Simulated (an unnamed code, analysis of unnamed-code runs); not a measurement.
# Local vibrational mode of the Na-H pair in ZnO (r2SCAN), part 2 of 2

How near does this set-up come to the measured local vibrational mode? Subject: Na-H pair in ZnO. Set-up: r2SCAN, 72-site cell, r2SCAN lattice, 500 eV, k: the single point 1/4 1/4 1/4. The model is a cell of 72 host atoms with Na put on another atom's site and H put in between. The frequencies come from force constants among the defect atom and its neighbours, with the masses of the isotopes named. A meta-GGA costs about twice a GGA and mends lattice constants and part of the gap.

unnamed code; r2SCAN, 72-site cell, r2SCAN lattice, 500 eV, k: the single point 1/4 1/4 1/4.

So far: The structure; Relaxation, charge 0.

**2. Relaxation, charge 0 (continued)**

Level of this step: plane-wave PAW DFT, r2SCAN; relaxation of all atoms of a defect supercell (unnamed code).

Relaxation path:

```
step  energy less that of the first step (eV)  largest force component (eV/Å)
   1                                   0.0000                          2.8844
   2                                  -1.2373                          2.0505
   3                                  -1.9051                          0.2452
   4                                  -1.9259                          0.0519
   5                                  -1.9275                          0.0168
   6                                  -1.9277                          0.0086
```

The atoms that moved most (Å, from the sites as typed, ahead of the random displacement, the mean shift of all atoms taken out):

```
atom      dx      dy      dz  length
 O39   0.000   0.000   0.338   0.338
 H73   0.012  -0.009   0.317   0.317
Zn29  -0.004  -0.207   0.005   0.207
Zn61   0.176   0.105   0.005   0.205
Zn37  -0.174   0.101   0.010   0.202
 O28   0.002  -0.158  -0.024   0.160
 O60   0.137   0.075  -0.022   0.157
 O36  -0.129   0.074  -0.024   0.151
```

The atoms nearest to the centre after the run:

```
atom  distance (Å)
 O39         0.829
Na38         1.403
 H73         1.799
Zn29         2.357
Zn61         2.358
Zn37         2.358
 O36         2.941
 O60         2.943
 O28         2.944
```

Neighbours of the added atoms: H73: O39 0.97, Zn34 2.07, Zn29 2.17 Å.

Read from the output:

```
free energy : -138396.2834 eV
```

The relaxation ends 26 meV an atom lower than the displaced start, with a largest force component of 0.0086 eV/Å.

**3. Local vibrational modes**

A local mode lives on the defect and the atoms next to it, so only the sites listed in the input are displaced, which costs far fewer SCF runs than the whole cell would.

This step: plane-wave PAW DFT, r2SCAN; finite-displacement force constants among the atoms nearest to a defect, the others at rest.

modes/input.yaml

```yaml
crystal:
  lattice:
    - [9.70585879, 0.0, 0.0]
    - [-4.8529294, 8.40552028, 0.0]
    - [0.0, 0.0, 10.42205777]
  atoms:
    - { symbol: Zn, position: [0.111130403, 0.222868851, 0.248504624] }
    - { symbol: Zn, position: [0.222000366, 0.11120792, -0.00049808] }
[... 4 atom lines left out ...]
    - { symbol: O, position: [0.218575736, 0.110354335, 0.687875241] }
[... 20 atom lines left out ...]
    - { symbol: O, position: [0.435318443, 0.203709984, 0.437322902] }
    - { symbol: Zn, position: [0.431801286, 0.197897867, 0.750236474] }
[... 1 atom line left out ...]
    - { symbol: O, position: [0.557654362, 0.110364282, 0.687812895] }
[... 4 atom lines left out ...]
    - { symbol: O, position: [0.435619253, 0.564642666, 0.437265173] }
    - { symbol: Zn, position: [0.432532173, 0.567841891, 0.750682113] }
    - { symbol: Na, position: [0.555632919, 0.444345238, 0.507871459] }
    - { symbol: O, position: [0.555584582, 0.444694479, 0.721969806] }
[... 20 atom lines left out ...]
    - { symbol: O, position: [0.796355897, 0.564760383, 0.437502743] }
    - { symbol: Zn, position: [0.802190996, 0.568357556, 0.750190976] }
[... 1 atom line left out ...]
    - { symbol: O, position: [0.889933975, 0.442606453, 0.687854076] }
[... 9 atom lines left out ...]
    - { symbol: H, position: [0.556236685, 0.443591223, 0.815044291] }
basis:
  ecutwfc: 500
  xc_grid: 2
hamiltonian:
  xc: r2scan
kpoints:
  mp_grid: { grid: [1, 1, 1], shift: [0.25, 0.25, 0.25] }
scf:
  occupations: { method: fermi_dirac, width: 0.01 }
  max_iter: 120
output: {}
checkpoint:
  read: "../relax.run"
phonons:
  supercell: [1, 1, 1]
  displaced_sites: [28, 33, 38, 60, 72]
```

Command:

```sh
$ dft run input.yaml --threads 2 --pin off --max-ram 4710MiB --backend cpu --events-out ev --progress --plain --runs-dir out
```

Numbers of over 12 decimals in the logs are rounded to 6 here.

The log of the run:

```text
[...]
Warning: basis.xc_grid 2: finite-displacement phonons take 5 at the least, and a number is run as typed, so the frequencies can be off [figures from the program's tests cut]
[...]
Crystal: 73 atoms, lattice volume = 850.261 Å³
Basis set: ecut = 500 eV, 21585 PW (Γ), exchange–correlation on 144×144×160 points (8 copies of the dense FFT grid, shifted against one another)
Bands: 396, of which v1, the nominal top of the filled ones, is band 323 counted from 1 (322 counted from 0)
Symmetry: 1 space group operations
k-points: 1
[...]
Stability of the state it starts from, as read at its close in the unpolarized treatment: not read negative (Ritz values of 1 − χ₀K, real part plus size of imaginary part, from 1.1 to 1.3, by its mixing steps under no symmetry)
[...]
symmetry images taken by strict's conditions (phonons.symmetry_images: auto; settled by no image being taken that strict refuses)
  force constants formed among 5 of 73 sites (Zn 28, Zn 33, O 38, Zn 60, H 72); the other 68 at rest. The modes move the named sites alone.
  the frequencies, the zero-point energy and the sums are of the block with the acoustic sum rule laid on its rows. Row sums over every site: 7.0e-1 eV/Å² at the most
  transpose residual: 2.9e-4 eV/Å²
  largest component of a force at the reference: 8.3e-3 eV/Å on a named site, 4.8e-3 eV/Å on a site at rest
  frequencies among the named sites at Γ of the cell (cm⁻¹): 116.75 167.00 181.69 187.63 197.97 216.55 250.76 255.27 255.87 359.05 361.01 364.99 754.73 772.93 3626.04
  unstable modes among the named sites: 0
  frequencies as built, with no sum rule (cm⁻¹): 117.11 167.28 181.90 187.66 198.57 217.69 250.81 255.85 260.27 359.73 361.87 364.68 754.62 773.13 3623.34
  zero-point energy: 0.500168 eV/cell   skipped modes (ω ≤ 0): 0
  not written: the harmonic force-constant file, the file of eigenvectors (these modes' are written with the force constants), the density of states and the dispersion, which are of every site
[key lines of the parts left out:]
SCF converged after 2 iterations
Free energy (F): -138396.283424 eV
Fermi energy:    8.196741 eV
```

Elapsed: 40 min, on 2 threads of Arm Neoverse V1, shared host; peak memory 2.8 GiB; 80 min of CPU time.

Read from the output:

```yaml
free_energy: -138396.2834 eV
```

The modes with the largest weight on the probed atoms (the light atom of a pair), for the masses of each isotope. Modes of the displaced atoms (local only where they lie over the host's phonons):

```
isotopes  mode (cm⁻¹)  share of the defect atoms
       H         3626                      0.944
       H          773                      0.963
       H        754.8                      0.976
       D         2637                      0.892
       D        557.4                      0.919
       D        541.6                      0.933
```

**4. Outcome**

| Quantity | Value |
| --- | --- |
| distance from the defect atom to its nearest neighbour | 0.970 Å |
| O-H stretch, 1H | 3626 cm⁻¹ |
| time of the whole chain | 50 min on 2 threads |

In words: O-H stretch, 1H: computed 3626 cm⁻¹, measured 3304 cm⁻¹; 322 cm⁻¹ (10 %) above the measurement. The computed value is harmonic, while the measured line is the anharmonic fundamental, which for X–H stretches usually lies a few per cent lower. Only the named neighbours move, so modes near the host's band are approximate.

[Logs are printed without paths, hosts, clocks, repeated set-up lines and the standing remarks that a program may print on its own settings, such as how far it seeks lower states.]

[Hosts, paths, dates, database ids (printed as entryN), source tags and the programs' standing remarks are cut or masked in the printed files.]

[For some hosts the program warned that the k-mesh of the response run may be too coarse for force constants and the static dielectric constant; such warnings are not shown here.]
